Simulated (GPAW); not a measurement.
# The O K excitation threshold of CdO (Monteponite, Fm-3m) under uniform strain

For each volume the threshold was computed as E(hole, excited electron kept) − E(ground) (GPAW, LDA, 12-atom cell, total energies on 3×4×4 k points, hole spin-paired). The values are raw, 9 eV above the value with the free atom's term for the hole's spin taken off; only their change is used. The threshold is the spectrum's zero, where absorption may be weak, not the visible edge.

| volume | ln(V/V₀) | threshold (eV) |
| --- | --- | --- |
| V × 1 | +0.00000 | 533.562 |
| V × 1.03 | +0.02956 | ? |
| V × 1.06 | +0.05827 | 533.293 |
| V × 1.09 | +0.08618 | 533.167 |

Q: Fit a straight line in ln(V/V₀), give its slope, and predict the threshold at V × 1.03.

The means of the given rows are x̄ = +0.04815 and Ē = 533.341 eV. Σ(x − x̄)(E − Ē) = -0.01774 and Σ(x − x̄)² = 0.003867, so the slope is -4.59 eV, and the line passes the given rows within 0.001 eV. At x = +0.02956 it gives 533.341 + (-4.59) × (-0.01859) = 533.426 eV. The run gives 533.422 eV, a miss of +0.004 eV over a total move of -0.395 eV. The slope is the clamped-ion volume deformation potential of the Fermi level against the O 1s level, with the hole's relaxation included: the threshold falls by 0.046 eV for 1 % of expansion. The excited electron's band filling changes with volume too and isn't taken out.

Measured cost of this study's runs, whether or not they are used above (GPAW, LDA, CdO, cutoff 500 eV), all on 2 MPI ranks of Arm Neoverse V1, shared host:

| run | atoms | k-mesh | spectrum's k-mesh | empty bands | core hole | wall time |
| --- | --- | --- | --- | --- | --- | --- |
| SCF | 2 | 9×9×9 | – | – | – | 6.1 s |
| core-level spectrum | 12 | 3×4×4 | 4×4×4 | 96 | XCH | 4.6 min |
| core-level spectrum | 12 | 3×4×4 | 4×4×4 | 98 | XCH | 4.7 min |
| core-level spectrum | 12 | 3×4×4 | 4×4×4 | 101 | XCH | 6.4 min |
| core-level spectrum | 12 | 3×4×4 | 4×4×4 | 104 | XCH | 6.6 min |

[Hosts, paths, dates, database ids (printed as entryN), source tags and the programs' standing remarks are cut or masked in the printed files.]

[Lists of maxima count a maximum above −3 eV only where it reaches 4 % of the highest in the window and stands out from its surroundings by 2 % of it (1.5 % where it reaches 55 %); shoulders and weaker maxima are passed over, and of the rest the first, up to two pre-edge ones and the few strongest are named.]
